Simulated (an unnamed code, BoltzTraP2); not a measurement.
# Strain and the band edges of Ca2AsI

What does a small strain do to the gap and valleys of Ca2AsI? The cell was relaxed beforehand at this level; its volume lies 8.7 % under that of the starting entry.

Main program and level: unnamed code; DFT LDA, scalar-relativistic, plane waves, PAW.

### Step 1. The structure

Symmetry: R-3m, No. 166, trigonal system. The conventional cell has a = 4.267 Å, b = 4.267 Å, c = 21.618 Å, α = 90.00°, β = 90.00°, γ = 120.00°. Nearest to Ca lie 3 As at 2.85 Å and 3 I at 3.29 Å. As has 6 Ca at 2.85 Å nearest. Nearest to I lie 6 Ca at 3.29 Å. Farther neighbours and most contacts between anions are not listed.

### Step 2. Tighter thresholds

The runs that follow take small differences, which need a base closer to rest than an ordinary relaxation gives.

The input, input.yaml:

```yaml
crystal:
  lattice:
    - [2.1333652197, 1.2316991454, 7.2060079084]
    - [-2.1333652197, 1.2316991454, 7.2060079084]
    - [0.0, -2.4633978062, 7.2060079912]
  atoms:
    - { symbol: Ca, position: [0.2326522509, 0.2326522509, 0.2326522509] }
    - { symbol: Ca, position: [0.7673477491, 0.7673477491, 0.7673477491] }
    - { symbol: As, position: [0.5, 0.5, 0.5] }
    - { symbol: I, position: [1.0, 0.0, 0.0] }
kpoints:
  mp_grid: { grid: [9, 9, 9] }
hamiltonian:
  xc: lda
scf:
  occupations: { method: fixed }
output:
  forces: true
  stress: true
  eigenvalues: true
relax:
  adjacent_minimum: "off"
  f_tol: 0.001
  max_steps: 60
  cell: { stress_tol: 0.01 }
```

The run is started by

```bash
$ dft run input.yaml --threads 2 --pin off --max-ram 5120MiB --backend cpu --events-out ev --progress --plain --runs-dir out
```

Numbers of over 12 decimals in the logs are rounded to 6 here.

What it wrote:

```text
[...]
cell:  # Å, volume = 113.6319 Å³
    - [2.133817, 1.231960, 7.204355]
    - [-2.133817, 1.231960, 7.204355]
    - [0, -2.463920, 7.204355]
  atoms:
    - { symbol: Ca, position: [0.232641, 0.232641, 0.232641] }
    - { symbol: Ca, position: [0.767359, 0.767359, 0.767359] }
    - { symbol: As, position: [0.5, 0.5, 0.5] }
    - { symbol: I, position: [1.0, 0.0, 5.551115123125783e-17] }
[key lines of the parts left out:]
SCF converged after 5 iterations
Free energy (F): -15680.658613 eV
Fermi energy:    7.683358 eV
P = ⅓ Tr σ = 0.0005 GPa (0.005 kbar)
```

Run time: 27 s. Hardware: 2 threads of Intel Xeon Platinum 8375C at 2.90GHz (Ice Lake), shared host; peak memory 0.61 GiB.

Little changed from the start: no atom moved by 0.005 Å and no cell edge by 0.1 %.

Numbers from this step:

| Quantity | Value |
| --- | --- |
| free energy | -15680.6586 eV |
| pressure | 5.21e-4 GPa |
| energy per atom | -3920.1647 eV |
| volume per atom | 28.41 Å³ |
| VBM k | 0, 0, 0 |
| CBM k | 0.1111, -0.4444, -0.4444 |
| gap on the ground-state mesh | 1.251 eV |
| direct gap on the ground-state mesh | 1.578 eV |

### Step 3. Curvature at the band edges

The curvature is taken from levels at small steps around each extremum, in 13 directions and at two step lengths.

The input, input.yaml:

```yaml
crystal:
  lattice:
    - [2.1338172981, 1.2319601529, 7.2043550867]
    - [-2.1338172981, 1.2319601529, 7.2043550867]
    - [0.0, -2.4639198214, 7.2043551695]
  atoms:
    - { symbol: Ca, position: [0.2326414727, 0.2326414727, 0.2326414727] }
    - { symbol: Ca, position: [0.7673585273, 0.7673585273, 0.7673585273] }
    - { symbol: As, position: [0.5, 0.5, 0.5] }
    - { symbol: I, position: [1.0, 0.0, 0.0] }
kpoints:
  mp_grid: { grid: [9, 9, 9] }
hamiltonian:
  xc: lda
scf:
  occupations: { method: gaussian, width: 0.01 }
  n_extra_bands: 10
output:
  eigenvalues: true
  eigenstates:
    kpoints:
      - [0.0, -0.5, -0.5]
      - [0.002716861, -0.502716861, -0.5]
      - [0.00156858, -0.49843142, -0.50313716]
      - [0.00917287, -0.49082713, -0.49082713]
      - [0.003030264, -0.500811957, -0.502218307]
      - [0.000811957, -0.503030264, -0.497781693]
      - [0.008407309, -0.495434912, -0.493513801]
      - [-0.004565088, -0.508407309, -0.506486199]
      [... 98 more points cut here ...]
checkpoint:
  read: start.run
  write: ck
  compress: false
  write_wavefunctions: false
  write_every: 100000
```

What it wrote:

```text
[...]
Crystal: 4 atoms, lattice volume = 113.632 Å³
Basis set: ecut = 420 eV, 2209 PW (Γ), FFT grids on a1−a3, a2−a3, a3
Bands: 36, of which v1, the nominal top of the filled ones, is band 26 counted from 1 (25 counted from 0)
Symmetry: 12 space group operations
[...]
k-points: 85 of 729
[...]
--- Band table (eV; the first three rows and the last of 85) ---
  k-point 0: bands = [... 22 lower, 5.0582, 7.1430, 7.6834, 7.6834, 9.9215, 10.5215, 10.5215, 10.6295, ... 6 higher]
  k-point 1: bands = [... 22 lower, 4.9983, 7.0537, 7.2512, 7.6182, 10.2528, 10.5296, 10.7613, 10.8103, ... 6 higher]
  k-point 2: bands = [... 22 lower, 4.8507, 6.5242, 6.9393, 7.4962, 10.0315, 10.7887, 10.9895, 11.3230, ... 6 higher]
  k-point 84: bands = [... 22 lower, 5.0383, 6.1016, 7.2727, 7.4508, 10.1043, 10.8214, 10.9380, 10.9725, ... 6 higher]
[key lines of the parts left out:]
SCF converged after 3 iterations
Free energy (F): -15680.658613 eV
Fermi energy:    8.308776 eV
```

The job ended after 9.2 s (2 threads; peak memory 0.59 GiB; 18 s of CPU time).

This step gave:

```
gap                             : 1.217 eV
least direct gap at the extrema : 1.549 eV
```

Principal masses from central differences at 0.008 and 0.03 1/Å; none where several bands meet, where no mass tensor could be fitted or where the gap at the point is too small for a parabola. Band extrema:

```csv
band,point,k1,k2,k3,valleys in the zone,degeneracy,E - E_VBM (eV),direct gap there (eV),m1 (m_e),m2 (m_e),m3 (m_e),DOS mass of one valley (m_e),conductivity mass (m_e),non-parabolicity (1/eV)
conduction,F,0,-0.5,-0.5,3,1,1.217,1.549,0.268,0.293,1.48,0.487,0.383,-
valence,Γ,0,0,0,1,2,0,2.238,-,-,-,-,-,-
```

The refined gap is 1.217 eV, 34 meV under the value on the ground-state mesh, which misses an extremum. Spin–orbit coupling is left out, and with these heavy atoms it can move the edges and change the masses.

### Step 4. Strained cell: uniform, +0.5 %

Uniform scaling of the cell gives the volume potentials and the stiffness against it.

The cell differs from the one that the last finished run ended in (a 7.614 → 7.652 Å, b 7.614 → 7.652 Å, c 7.614 → 7.652 Å).

The input, input.yaml:

```yaml
crystal:
  lattice:
    - [2.1444863846, 1.2381199537, 7.2403768621]
    - [-2.1444863846, 1.2381199537, 7.2403768621]
    - [0.0, -2.4762394205, 7.2403769453]
  atoms:
    - { symbol: Ca, position: [0.2326414727, 0.2326414727, 0.2326414727] }
    - { symbol: Ca, position: [0.7673585273, 0.7673585273, 0.7673585273] }
    - { symbol: As, position: [0.5, 0.5, 0.5] }
    - { symbol: I, position: [1.0, 0.0, 0.0] }
kpoints:
  mp_grid: { grid: [6, 6, 6] }
hamiltonian:
  xc: lda
scf:
  occupations: { method: gaussian, width: 0.01 }
  n_extra_bands: 8
output:
  forces: true
  stress: true
  eigenvalues: true
  eigenstates:
    kpoints: [[0.0, 0.5, 0.5], [0.5, 0.0, 0.5], [0.5, 0.5, 0.0], [0.0, 0.0, 0.0]]
  write_potential: true
  volumetric_format: npy
relax:
  adjacent_minimum: "off"
  f_tol: 0.002
  max_steps: 30
```

What it wrote:

```text
[...]
--- Relaxed structure (4 steps of the walk, 3 accepted, 0 SCFs on fresh bases) ---
  F+E_penalty+E_count = -15680.65421151 eV   max|allowed force component| = 1.411e-4 eV/Å
  atoms:
    - { symbol: Ca, position: [0.232308, 0.232308, 0.232308] }
    - { symbol: Ca, position: [0.767692, 0.767692, 0.767692] }
    - { symbol: As, position: [0.500000, 0.500000, 0.500000] }
    - { symbol: I, position: [1.0, 0.0, 5.551115123125783e-17] }
[key lines of the parts left out:]
SCF converged after 3 iterations
Free energy (F): -15680.654212 eV
Fermi energy:    8.127599 eV
P = ⅓ Tr σ = -0.5477 GPa (-5.477 kbar)
```

Wall time 9.1 s (2 threads); peak memory 0.48 GiB; 17 s of CPU time.

The steps of the relaxation:

| step | energy less that of the first step (eV) | largest force component (eV/Å) |
| --- | --- | --- |
| 1 | 0.0000 | 0.0587 |
| 2 | 0.0001 | 0.0673 |
| 3 | -0.0004 | 0.0001 |
| 4 | -0.0004 | 0.0001 |

Relaxation step 2 was tried and not accepted.

The run keeps the 12 symmetry operations that it works with, so distortions that break them were not tested.

Final coordinates:

```cif
data_structure
_symmetry_space_group_name_H-M 'P 1'
_symmetry_Int_Tables_number 1
_cell_length_a 7.6521
_cell_length_b 7.6521
_cell_length_c 7.6521
_cell_angle_alpha 32.550
_cell_angle_beta 32.550
_cell_angle_gamma 32.550
_cell_volume 115.34
loop_
_atom_site_label
_atom_site_type_symbol
_atom_site_fract_x
_atom_site_fract_y
_atom_site_fract_z
_atom_site_occupancy
Ca1 Ca 0.23231 0.23231 0.23231 1
Ca2 Ca 0.76769 0.76769 0.76769 1
As3 As 0.50000 0.50000 0.50000 1
I4 I 0.00000 0.00000 0.00000 1
```

From the run's Fermi level; bands 1 to 26 are filled. Levels at the listed points:

| k1 | k2 | k3 | band 24 (eV) | band 25 (eV) | band 26 (eV) | band 27 (eV) | band 28 (eV) | band 29 (eV) |
| --- | --- | --- | --- | --- | --- | --- | --- | --- |
| 0 | 0.5 | 0.5 | -2.281 | -1.111 | -0.9586 | 0.6349 | 2.136 | 2.336 |
| 0.5 | 0 | 0.5 | -2.281 | -1.111 | -0.9586 | 0.6349 | 2.136 | 2.336 |
| 0.5 | 0.5 | 0 | -2.281 | -1.111 | -0.9586 | 0.6349 | 2.136 | 2.336 |
| 0 | 0 | 0 | -1.162 | -0.6348 | -0.6348 | 1.57 | 2.221 | 2.221 |

The pressure is -0.55 GPa.

First to last step the energy falls by 0.000 eV; the largest move, 0.007 Å, is that of Ca1 and 1 other atom alike.

### Step 5. Strained cell: uniform, -0.5 %

The same strain reversed: the difference of the two runs gives the linear term.

The cell differs from the one that the last finished run ended in (a 7.652 → 7.576 Å, b 7.652 → 7.576 Å, c 7.652 → 7.576 Å).

Changes to input.yaml since step 4:

```diff
@@ -2,5 +2,5 @@
   lattice:
-    - [2.1444863846, 1.2381199537, 7.2403768621]
-    - [-2.1444863846, 1.2381199537, 7.2403768621]
-    - [0.0, -2.4762394205, 7.2403769453]
+    - [2.1231482116, 1.2258003522, 7.1683333112]
+    - [-2.1231482116, 1.2258003522, 7.1683333112]
+    - [0.0, -2.4516002223, 7.1683333936]
   atoms:
```

What it wrote:

```text
[...]
Crystal: 4 atoms, lattice volume = 111.936 Å³
Basis set: ecut = 420 eV, 2177 PW (Γ), FFT grids on a1−a2, a2, −a2+a3
Bands: 34, of which v1, the nominal top of the filled ones, is band 26 counted from 1 (25 counted from 0)
Symmetry: 12 space group operations
[...]
k-points: 32 of 216
[...]
--- Relaxed structure (4 steps of the walk, 3 accepted, 0 SCFs on fresh bases) ---
  F+E_penalty+E_count = -15680.65391188 eV   max|allowed force component| = 7.371e-5 eV/Å
  atoms:
    - { symbol: Ca, position: [0.232951, 0.232951, 0.232951] }
    - { symbol: Ca, position: [0.767049, 0.767049, 0.767049] }
    - { symbol: As, position: [0.500000, 0.500000, 0.5] }
    - { symbol: I, position: [1.000000, -1.1102230246251565e-16, 0.0] }
[key lines of the parts left out:]
SCF converged after 3 iterations
Free energy (F): -15680.653912 eV
Fermi energy:    8.458519 eV
P = ⅓ Tr σ = 0.6066 GPa (6.066 kbar)
```

It took 8.8 s on 2 threads; peak memory 0.51 GiB; 17 s of CPU time.

The steps of the relaxation:

```
step  energy less that of the first step (eV)  largest force component (eV/Å)
   1                                   0.0000                          0.0569
   2                                   0.0002                          0.0707
   3                                  -0.0004                          0.0001
   4                                  -0.0004                          0.0001
```

Relaxation step 2 was tried and not accepted.

The run keeps the 12 symmetry operations that it works with, so distortions that break them were not tested.

Final coordinates:

```xyz
4
Lattice="2.1231 1.2258 7.1683 -2.1231 1.2258 7.1683 0.0000 -2.4516 7.1683" Properties=species:S:1:pos:R:3 pbc="T T T"
Ca    0.0000    0.0000    5.0096
Ca    0.0000    0.0000   16.4954
As    0.0000    0.0000   10.7525
I     2.1231    1.2258    7.1683
```

From the run's Fermi level; bands 1 to 26 are filled. Levels at the listed points:

```
 k1   k2   k3  band 24 (eV)  band 25 (eV)  band 26 (eV)  band 27 (eV)  band 28 (eV)  band 29 (eV)
  0  0.5  0.5         -2.27        -1.115       -0.9224        0.5813           2.2         2.415
0.5    0  0.5         -2.27        -1.115       -0.9224        0.5813           2.2         2.415
0.5  0.5    0         -2.27        -1.115       -0.9224        0.5813           2.2         2.415
  0    0    0        -1.134       -0.5813       -0.5813         1.689         2.238         2.238
```

The pressure is 0.61 GPa.

First to last step the energy falls by 0.000 eV; the largest move, 0.007 Å, is that of Ca2 and 1 other atom alike.

### Step 6. Strained cell: along x, +0.5 %

A stretch along x gives the potentials and stresses for that axis.

The cell differs from the one that the last finished run ended in (a 7.576 → 7.617 Å, b 7.576 → 7.617 Å, c 7.576 → 7.614 Å).

Changes to input.yaml since step 5:

```diff
@@ -2,5 +2,5 @@
   lattice:
-    - [2.1231482116, 1.2258003522, 7.1683333112]
-    - [-2.1231482116, 1.2258003522, 7.1683333112]
-    - [0.0, -2.4516002223, 7.1683333936]
+    - [2.1444863846, 1.2319601529, 7.2043550867]
+    - [-2.1444863846, 1.2319601529, 7.2043550867]
+    - [0.0, -2.4639198214, 7.2043551695]
   atoms:
```

What it wrote:

```text
[...]
Crystal: 4 atoms, lattice volume = 114.200 Å³
Basis set: ecut = 420 eV, 2221 PW (Γ), FFT grids on a1−a2, a2, −a2+a3
Bands: 34, of which v1, the nominal top of the filled ones, is band 26 counted from 1 (25 counted from 0)
Symmetry: 4 space group operations
[...]
k-points: 68 of 216
[...]
--- Relaxed structure (4 steps of the walk, 4 accepted, 0 SCFs on fresh bases) ---
  F+E_penalty+E_count = -15680.65650670 eV   max|allowed force component| = 1.752e-3 eV/Å
  atoms:
    - { symbol: Ca, position: [0.232286, 0.232286, 0.233032] }
    - { symbol: Ca, position: [0.767714, 0.767714, 0.766968] }
    - { symbol: As, position: [0.5, 0.5, 0.500000] }
    - { symbol: I, position: [1.0, 0.0, 0.0] }
[key lines of the parts left out:]
SCF converged after 2 iterations
Free energy (F): -15680.656507 eV
Fermi energy:    8.240004 eV
P = ⅓ Tr σ = -0.1893 GPa (-1.893 kbar)
```

Wall time 18 s (2 threads); peak memory 0.59 GiB; 35 s of CPU time.

Hardly anything moved in the relaxation; the energy changed by under 0.2 meV an atom.

From the run's Fermi level; bands 1 to 26 are filled. Levels at the listed points:

```
 k1   k2   k3  band 24 (eV)  band 25 (eV)  band 26 (eV)  band 27 (eV)  band 28 (eV)  band 29 (eV)
  0  0.5  0.5        -2.276         -1.11       -0.9434        0.6138          2.16         2.366
0.5    0  0.5        -2.276         -1.11       -0.9434        0.6138          2.16         2.366
0.5  0.5    0        -2.272         -1.11       -0.9733        0.6126         2.154         2.361
  0    0    0        -1.145       -0.6369       -0.6126         1.602           2.2         2.233
```

### Step 7. Strained cell: along x, -0.5 %

The same strain reversed: the difference of the two runs gives the linear term.

The cell differs from the one that the last finished run ended in (γ 32.7 → 32.4°; other edges change by under 0.2 %).

Changes to input.yaml since step 6:

```diff
@@ -2,4 +2,4 @@
   lattice:
-    - [2.1444863846, 1.2319601529, 7.2043550867]
-    - [-2.1444863846, 1.2319601529, 7.2043550867]
+    - [2.1231482116, 1.2319601529, 7.2043550867]
+    - [-2.1231482116, 1.2319601529, 7.2043550867]
     - [0.0, -2.4639198214, 7.2043551695]
```

What it wrote:

```text
[...]
Crystal: 4 atoms, lattice volume = 113.064 Å³
Basis set: ecut = 420 eV, 2209 PW (Γ), FFT grids on a1−a2, a2, −a2+a3
Bands: 34, of which v1, the nominal top of the filled ones, is band 26 counted from 1 (25 counted from 0)
Symmetry: 4 space group operations
[...]
k-points: 68 of 216
[...]
--- Relaxed structure (3 steps of the walk, 3 accepted, 0 SCFs on fresh bases) ---
  F+E_penalty+E_count = -15680.65639618 eV   max|allowed force component| = 1.393e-3 eV/Å
  atoms:
    - { symbol: Ca, position: [0.232992, 0.232992, 0.232189] }
    - { symbol: Ca, position: [0.767008, 0.767008, 0.767811] }
    - { symbol: As, position: [0.500000, 0.500000, 0.500000] }
    - { symbol: I, position: [1.000000, -5.551115123125783e-17, 0.0] }
[key lines of the parts left out:]
SCF converged after 5 iterations
Free energy (F): -15680.656396 eV
Fermi energy:    8.356193 eV
P = ⅓ Tr σ = 0.2145 GPa (2.145 kbar)
```

Wall time 15 s (2 threads); peak memory 0.58 GiB; 28 s of CPU time.

No atom moved by 0.005 Å in the relaxation.

From the run's Fermi level; bands 1 to 26 are filled. Levels at the listed points:

```csv
k1,k2,k3,band 24 (eV),band 25 (eV),band 26 (eV),band 27 (eV),band 28 (eV),band 29 (eV)
0,0.5,0.5,-2.288,-1.129,-0.9498,0.5913,2.162,2.371
0.5,0,0.5,-2.288,-1.129,-0.9498,0.5913,2.162,2.371
0.5,0.5,0,-2.291,-1.128,-0.9193,0.5922,2.167,2.378
0,0,0,-1.164,-0.6165,-0.5912,1.645,2.214,2.247
```

### Step 8. Strained cell: along z, +0.5 %

A stretch along z gives the potentials and stresses for that axis.

The cell differs from the one that the last finished run ended in (a 7.611 → 7.648 Å, b 7.611 → 7.648 Å, c 7.614 → 7.648 Å).

Changes to input.yaml since step 7:

```diff
@@ -2,5 +2,5 @@
   lattice:
-    - [2.1231482116, 1.2319601529, 7.2043550867]
-    - [-2.1231482116, 1.2319601529, 7.2043550867]
-    - [0.0, -2.4639198214, 7.2043551695]
+    - [2.1338172981, 1.2319601529, 7.2403768621]
+    - [-2.1338172981, 1.2319601529, 7.2403768621]
+    - [0.0, -2.4639198214, 7.2403769453]
   atoms:
```

What it wrote:

```text
[...]
Crystal: 4 atoms, lattice volume = 114.200 Å³
Basis set: ecut = 420 eV, 2221 PW (Γ), FFT grids on a1−a2, a2, −a2+a3
Bands: 34, of which v1, the nominal top of the filled ones, is band 26 counted from 1 (25 counted from 0)
Symmetry: 12 space group operations
[...]
k-points: 32 of 216
[...]
--- Relaxed structure (4 steps of the walk, 3 accepted, 0 SCFs on fresh bases) ---
  F+E_penalty+E_count = -15680.65662704 eV   max|allowed force component| = 2.505e-5 eV/Å
  atoms:
    - { symbol: Ca, position: [0.232488, 0.232488, 0.232488] }
    - { symbol: Ca, position: [0.767512, 0.767512, 0.767512] }
    - { symbol: As, position: [0.5, 0.5, 0.5] }
    - { symbol: I, position: [1.0, 0.0, 0.0] }
[key lines of the parts left out:]
SCF converged after 3 iterations
Free energy (F): -15680.656627 eV
Fermi energy:    8.241882 eV
P = ⅓ Tr σ = -0.1585 GPa (-1.585 kbar)
```

Elapsed: 8.8 s, on 2 threads; peak memory 0.51 GiB.

From the run's Fermi level; bands 1 to 26 are filled. Levels at the listed points:

```
 k1   k2   k3  band 24 (eV)  band 25 (eV)  band 26 (eV)  band 27 (eV)  band 28 (eV)  band 29 (eV)
  0  0.5  0.5        -2.295        -1.129        -0.945        0.6143         2.141         2.346
0.5    0  0.5        -2.295        -1.129        -0.945        0.6143         2.141         2.346
0.5  0.5    0        -2.295        -1.129        -0.945        0.6143         2.141         2.346
  0    0    0         -1.18       -0.6143       -0.6143         1.613         2.236         2.236
```

(Continued in part 2 of 2.)

[Launcher and loader lines and one remark on files are left out of these logs.]

[Logs are printed without paths, hosts, clocks, repeated set-up lines and the standing remarks that a program may print on its own settings, such as how far it seeks lower states.]

[Hosts, paths, dates, database ids (printed as entryN), source tags and the programs' standing remarks are cut or masked in the printed files.]
